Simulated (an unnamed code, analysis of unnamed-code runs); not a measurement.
# O_C-V_Si (0) in a 64-atom cell of SiC (F-43m), part 2 of 2

How does the lattice of SiC (F-43m) respond to O_C-V_Si at charge 0, and which states lie at the filling edge? The model is a cell of 64 host atoms with 1 site emptied and 1 O put on a site of the host.

unnamed code; plane-wave PAW DFT, HSE06; relaxation and single points of a defect supercell.

So far: The structure; Relaxation, HSE06.

In doubt: the hybrid run may have settled on a false gap or state (step 2), so the values of those runs are not to be relied on.

**2. Relaxation, HSE06 (continued)**

Level of this step: plane-wave PAW DFT, HSE06; relaxation of all atoms of a defect supercell (unnamed code).

Relaxation path:

```tsv
step	energy less that of the first step (eV)	largest force component (eV/Å)
1	0.0000	2.6357
2	-2.4184	1.4483
3	-3.2161	0.1622
4	-3.2237	0.0301
5	-3.2241	0.0073
```

The atoms that moved most (Å, from the sites as typed, ahead of the random displacement, the mean shift of all atoms taken out):

```tsv
atom	dx	dy	dz	length
O8	-0.172	-0.172	0.171	0.297
C53	0.089	-0.069	-0.089	0.144
C31	-0.069	0.089	-0.089	0.143
C46	0.088	0.088	0.068	0.142
C23	0.005	0.028	0.028	0.040
C21	0.028	0.005	0.028	0.040
C37	-0.028	0.005	-0.028	0.040
C38	-0.028	0.028	-0.005	0.040
```

The largest force component ends at 0.0073 eV/Å, within the tolerance of 0.01 eV/Å. The energy fell by 3.22 eV, counted from the randomly displaced start.

Neighbours of the ideal centre at the end:

```tsv
atom	distance (Å)
O8	1.235
Si34	2.392
Si19	2.397
Si12	2.399
C53	2.494
C46	2.495
C31	2.501
C38	3.158
C37	3.159
C23	3.161
C15	3.165
C21	3.167
C14	3.168
Si51	3.171
Si44	3.172
Si50	3.174
```

**3. Levels and charges at this geometry**

This run also reports how far each state near the gap is spread, and the spin density at the nuclei.

File q0_M2.point/input.yaml:

```yaml
crystal:
  checkpoint: "../q0_M2.relax_smeared.run"
  host: checkpoint
basis:
  ecutwfc: 420
  xc_grid: 2
hamiltonian:
  xc: hse06
kpoints:
  mp_grid: { grid: [1, 1, 1] }
magnetization:
  spin_polarized: true
  initial_magnetization: 2
  spin_locking: { lock_magnetization: hard }
scf:
  occupations: { method: fermi_dirac, width: 0.01 }
  max_iter: 60
output:
  forces: true
  eigenvalues: true
  charged_corrections:
    epsilon: 7.01
    static_epsilon: 10.34
    defect_position: [0.4375, 0.4375, 0.4375]
  eigenstates: { localisation: true }
  populations: true
  efg: {}
  write_density: true
  write_potential: true
  volumetric_format: npy
checkpoint:
  read: "../q0_M2.relax_smeared.run"
  write: "../q0_M2.point.run"
  compress: false
  write_wavefunctions: false
  write_every: 100000
```

Launch:

```
> dft run input.yaml --threads 4 --pin off --max-ram 11304MiB --backend cpu --events-out ev --progress --plain --runs-dir out
```

Numbers of over 12 decimals in the logs are rounded to 6 here.

Output:

```text
[...]
crystal.checkpoint: the structure is that of <dir>, a `relax` run, at its step 5: its result, under hse06 at a charge of 0 e; 63 atoms read, 0 with a starting moment; crystal.structure_sha256 for this input is
[...]
Crystal: 63 atoms, lattice volume = 649.000 Å³
Basis set: ecut = 420 eV, 12797 PW (Γ), exchange–correlation on 120×120×120 points (8 copies of the dense FFT grid, shifted against one another)
Bands: 191, of which v1, the nominal top of the filled ones, is band 127 counted from 1 (126 counted from 0)
Symmetry: 1 space group operations
[...]
k-points: 1
[...]
Stability of the state it starts from, as read at its close in the collinear treatment: not read, because the functional holds exact exchange (a hybrid, or Hartree-Fock), whose exchange loop this test does not read (fock_operator); its run was given moments
[...]
Frozen-core exchange: fock
[...]
SCF iter   2: F=-28080.869177 eV  HF=-28080.869177 eV  |F-HF|=7.28e-12  |Δ(HF+E_count)|=  5.09e-11  Δρ=1.32e-7 (↑1.04e-7 ↓1.32e-7)  dr2=6.41e-11  dr2_m=7.72e-11  M=2.000 μB ∫|m|=2.285 μB  ethr=1.38e-12 (applied; sched 1.00e-12)  ⟨swp⟩=3.5  Hψ=640  notcnv=0
SCF 1 converged in 2 iterations: F = -28080.869177 eV  dr2 = 6.41e-11
[...]
hybrid outer 1: dexx = +2.649e-11 eV, tail = 2.91e-10 eV
[...]
SCF iter   1: F=—  HF=-28080.869177 eV  |F-HF|=—  |Δ(HF+E_count)|=         —  Δρ=1.53e-7 (↑1.04e-7 ↓1.53e-7)  dr2=1.33e-10  dr2_m=9.20e-11  M=2.000 μB ∫|m|=2.285 μB  β_m=0.30  ethr=2.41e-12 (applied; sched 1.00e-12)  ⟨swp⟩=12.0  Hψ=1123  notcnv=0
SCF iter   2: F=-28080.869177 eV  HF=-28080.869177 eV  |F-HF|=2.55e-11  |Δ(HF+E_count)|=  1.46e-11  Δρ=9.85e-8 (↑9.02e-8 ↓9.85e-8)  dr2=1.21e-11  dr2_m=5.01e-11  M=2.000 μB ∫|m|=2.285 μB  ethr=1.38e-12 (applied; sched 1.00e-12)  ⟨swp⟩=3.5  Hψ=640  notcnv=0
SCF 2 converged in 2 iterations: F = -28080.869177 eV  dr2 = 1.21e-11
[...]
Magnetization: 2.0000 μB (128.0000 up, 126.0000 down)
Absolute magnetization: 2.2896 μB (∫|ρ↑−ρ↓|, with the PAW one-centre terms)
[...]
Per-site moments (μB) at R_I (Å): [(1.7771539694876866e-5, 0.770664), (-0.000343097, 0.769171), (-0.000342846, 0.769172), [... 60 left out ...]
Free energy (F): -28080.869177 eV
[...]
Internal energy: -28080.869177 eV  (E = F + TS)
E sigma→0 (E₀):  -28080.869177 eV
Fermi energy:    10.152465 (↑ 10.153500, ↓ 10.144316) eV
[...]
--- Forces (eV/Å), atoms counted from 1 ---
  atom   1  Si     0.00144039     0.00244504     0.00074717
  atom   2  Si     0.00410588    -0.00234137     0.00020233
  [... 5 atoms left out ...]
  atom   8  O      0.00618281     0.00726628     0.00094605
  [... 3 atoms left out ...]
  atom  12  Si    -0.00568631    -0.00375047     0.00475569
  [... 6 atoms left out ...]
  atom  19  Si    -0.00507674    -0.00446731    -0.00153238
  [... 3 atoms left out ...]
  atom  23  C      0.00273764    -0.00216587    -0.00156488
  [... 7 atoms left out ...]
  atom  31  C      0.00241796     0.00095646     0.00237379
  [... 2 atoms left out ...]
  atom  34  Si    -0.00197346    -0.00550992     0.00515648
  [... 2 atoms left out ...]
  atom  37  C      0.00013503     0.00514626     0.00000865
  atom  38  C     -0.00089595    -0.00042799    -0.00220927
  [... 7 atoms left out ...]
  atom  46  C      0.00141576     0.00134671     0.00150840
  [... 6 atoms left out ...]
  atom  53  C     -0.00100700     0.00238192     0.00349051
  [... 10 atoms left out ...]
  max |Σ_I F_I| component: 1.10e-5 eV/Å
--- PAW observables at the nuclei: V_zz in 10²¹ V/m², potentials from the cell's mean, atoms counted from 1 ---
  [... 14 lines on atoms farther from the defect left out ...]
  atom   8  O  V_zz =   -11.668445   η = 0.0001   by run symmetry: allowed
            electrostatic potential = -622.902903 V   contact ρ = 2151.168815 e/Å³   contact ρ_s (e/Å³): all electrons -0.085797, valence -0.081343
  [... 6 lines on atoms farther from the defect left out ...]
  atom  12  Si V_zz =    +8.858578   η = 0.0245   by run symmetry: allowed
[...]
atom  19  Si V_zz =    +8.844594   η = 0.0251   by run symmetry: allowed
[...]
atom  23  C  V_zz =    +0.620475   η = 0.1747   by run symmetry: allowed
[...]
atom  31  C  V_zz =    +2.433431   η = 0.0392   by run symmetry: allowed
[...]
atom  34  Si V_zz =    +8.854367   η = 0.0246   by run symmetry: allowed
[...]
atom  37  C  V_zz =    +0.621848   η = 0.1745   by run symmetry: allowed
[...]
atom  38  C  V_zz =    +0.621632   η = 0.1729   by run symmetry: allowed
[...]
atom  46  C  V_zz =    +2.425893   η = 0.0394   by run symmetry: allowed
[...]
atom  53  C  V_zz =    +2.435296   η = 0.0396   by run symmetry: allowed
[...]
--- Band table (eV) ---
[...]
--- Löwdin populations: 63 sites ---
  site symbol       q [e]    m [muB]
     0     Si      2.8902    -0.0005
     1     Si      2.8852    -0.0012
  [... 5 atoms left out ...]
     7      O      6.7123     0.0003
  [... 3 atoms left out ...]
    11     Si      2.7375    -0.0031
  [... 6 atoms left out ...]
    18     Si      2.7374    -0.0031
  [... 3 atoms left out ...]
    22      C      5.0298     0.0028
  [... 7 atoms left out ...]
    30      C      4.9005     0.5932
  [... 2 atoms left out ...]
    33     Si      2.7375    -0.0031
  [... 2 atoms left out ...]
    36      C      5.0298     0.0028
    37      C      5.0298     0.0028
  [... 7 atoms left out ...]
    45      C      4.9011     0.5916
  [... 6 atoms left out ...]
    52      C      4.9004     0.5936
  [... 10 atoms left out ...]
  spilling = 0.010542 (of n_electrons = 254.000000)
```

Run time: 1.7 min. Hardware: 4 threads of Arm Neoverse V1, shared host; peak memory 1.6 GiB.

Reading the cycles: dr2 is the Hartree energy of the density residual (eV), the measure of convergence; HF is the Harris–Foulkes estimate of the energy, which meets the free energy F at convergence.

From eigenstates.tsv, first k-point; energies on the run's zero. The participation number counts the atoms that a state is spread over, of 63; bands count from 0.

```tsv
spin	band	energy (eV)	occupation	participation	largest share on	share
down	120	7.804	1.00	27.7	C53	0.08
down	121	7.808	1.00	30.7	C62	0.05
down	122	8.624	1.00	44.4	C40	0.04
down	123	8.624	1.00	44.4	C16	0.04
down	124	8.655	1.00	43.5	C46	0.04
down	125	9.274	1.00	10.2	C46	0.18
down	126	11.014	0.00	55.4	Si12	0.03
down	127	11.227	0.00	58.0	Si1	0.02
down	128	11.227	0.00	58.0	Si3	0.02
down	129	11.457	0.00	5.6	C46	0.38
down	130	11.459	0.00	5.6	C53	0.32
up	122	7.730	1.00	15.6	C31	0.13
up	123	8.499	1.00	39.1	C31	0.05
up	124	8.499	1.00	39.1	C46	0.06
up	125	8.723	1.00	46.8	C31	0.03
up	126	9.298	1.00	6.9	C53	0.28
up	127	9.299	1.00	6.9	C46	0.34
up	128	11.002	0.00	55.1	Si12	0.04
up	129	11.216	0.00	57.7	Si17	0.02
up	130	11.216	0.00	57.7	Si3	0.02
up	131	13.626	0.00	31.9	O8	0.08
up	132	13.974	0.00	46.0	Si11	0.04
```

Under HSE06 at the zone centre alone, the highest filled state is spin up, spread over 7 of 63 atoms, and the lowest empty one, 1.70 eV above it, is spin up, spread over 55 of 63 atoms.

Valence electrons by atom (Löwdin), nearest atoms first, with the excess over far atoms of the same element, which can also hold differences between inequivalent host sites (the log counts sites from 0):

```tsv
atom	distance from the centre (Å)	electrons	excess
O8	1.23	6.712	-
Si34	2.39	2.738	-0.154
Si19	2.40	2.737	-0.154
Si12	2.40	2.738	-0.154
C53	2.49	4.900	-0.126
C46	2.49	4.901	-0.125
C31	2.50	4.901	-0.126
C38	3.16	5.030	0.004
```

The largest moments in the atoms' spheres: C53 0.31, C31 0.31, C46 0.31, C54 0.03, C30 0.03, C55 0.03 μB.

Isotropic hyperfine couplings from the contact spin densities (Fermi contact term with core polarisation, no dipolar part), the largest:

```tsv
atom	isotope	distance from the centre (Å)	contact spin density (e/Å³)	A (MHz)
C46	13C	2.49	0.743	61.9
C31	13C	2.50	0.740	61.7
C53	13C	2.49	0.740	61.6
Si51	29Si	3.17	-0.209	13.8
Si50	29Si	3.17	-0.209	13.8
Si27	29Si	3.18	-0.209	13.8
Si28	29Si	3.18	-0.209	13.8
Si42	29Si	3.18	-0.209	13.7
Si44	29Si	3.17	-0.209	13.7
Si59	29Si	3.86	-0.196	12.9
```

Spin density in the ac plane at fractional y = 0.438, through the centre.

Ten even steps from '_' (-0.01 e/Å³) to '@' (0.22 e/Å³), each cell a mean:
```
________________________________________________
________________________________________________
________________________________________________
________________________________________..______
________________________________________________
________________________________________________
________________________________________________
________________________..::==::________________
________________________..==@@@@::______________
________________________..==@@@@--______________
________________________..::====::______________
____________________________....________________
________________________________________________
________________________________________________
________________________________________________
________________________________________________
________________________________________________
________________________________________________
________________________________________________
________________________________________________
________________________________________________
________________________________________________
________________________________________________
________________________________________________
```
Columns run along a (8.7 Å), rows up along c (8.7 Å).

Electrostatic potential energy in the ac plane at fractional y = 0.438, through the centre. With pseudopotentials it is smooth inside the atoms' cores, unlike the true potential.

Ten even steps from '0' (-28 eV) to '9' (15 eV), each cell a mean:
```
037899998751037899998751
568899986565567899986565
888988874257888888874257
999887665478999887675468
999863246789999863257789
999850026899999850026899
998761036899998752037899
987665468999997665568899
874257888999996467888888
665368999999997678999876
256789999999999999999863
026899999999999999999740
037899999999999999998751
568899999999999999986565
888888887899999998874257
999876666799999876665468
999863246899999862246789
998740026899999740026899
998751036899998751037899
986565467899986566568899
874257788888873268888988
665478899877665478999877
246789999863256789999863
026899999850026899999850
```
Columns run along a (8.7 Å; values clipped at the 3rd and 97th percentile), rows up along c (8.7 Å).

Valence density in the ac plane at fractional y = 0.438, through the centre. It is the smooth field of the valence electrons, not physical close to the nuclei.

Ten even steps from '0' (0.0 e/Å³) to '9' (1.3 e/Å³), each cell a mean:
```
211100012454211100013454
211000135775211000135875
210001258974210001258984
100011368852100011368852
000111356531000112356531
001122233210001232233210
012453211100012464221100
125775211000024785311000
248984210000025874210001
369863100000013542100011
356531000000001221000111
233210000000000000001222
221100000000000000012454
211000012210000000135775
210000146520000001258974
100011268620000011368852
000111256410000111356531
001222222100001222233210
012454211000013453211100
135875211000136874211000
258974210001258974110001
368852100011369852100011
356531000112356421000111
233210001222233210001222
```
Columns run along a (8.7 Å), rows up along c (8.7 Å).

From the caveats of place-levels on the HSE06 run of this state at the zone centre alone, each cut to its opening words:

- charge 0 (2 μB): its energy less the host's errs by more the larger the cell: their exchange is not summed between the same points
- charge 0 (2 μB): its only k-point is the zone centre, where a defect's energies can be off by tenths of an eV or more
- charge 0 (2 μB): flagged: stability check not made

**4. What came out**

```yaml
charge: 0
total_moment: 2.00 μB, locked in the input
energy_gained_in_the_first_finished_relaxation_of_this_state_as_set_up: 3.22 eV, from the randomly displaced start
largest_displacement_from_the_ideal_sites: 0.30 Å
atoms_nearest_to_the_centre: O 1.23, Si 2.39, Si 2.40, Si 2.40, C 2.49, C 2.49, C 2.50 Å
highest_filled_state_at_the_first_k_point: spin up, spread over 7 of 63 atoms
lowest_empty_state_at_the_first_k_point: 1.70 eV above it, spin up, spread over 55 of 63 atoms
largest_contact_hyperfine_coupling: 62 MHz (13C, C46)
```

At charge 0 the cell relaxes by 3.22 eV from its start (a figure that depends in part on that start) in its first finished relaxation; after the last one (HSE06) atoms stand up to 0.30 Å from the ideal sites; at the first k-point the highest filled state is spread over 7 of 63 atoms and the lowest empty one lies 1.70 eV above it. place-levels (HSE06) holds charge 0 at 2 μB. The energy fell by 3.224 eV from the randomly displaced start; against the sites as typed, O8 ends farthest off, by 0.30 Å, once the mean shift is taken out. Limits: sampling at the zone centre alone can move energies of charged and open-shell states by tenths of an eV or more in cells of this size; the images are only 8.7 Å apart.

[Logs are printed without paths, hosts, clocks, repeated set-up lines and the standing remarks that a program may print on its own settings, such as how far it seeks lower states.]

[Hosts, paths, dates, database ids (printed as entryN), source tags and the programs' standing remarks are cut or masked in the printed files.]

[A defect's name tells the site on which it was built; relaxed atoms can leave that site.]

[For some hosts the program warned that the k-mesh of the response run may be too coarse for force constants and the static dielectric constant; such warnings are not shown here.]
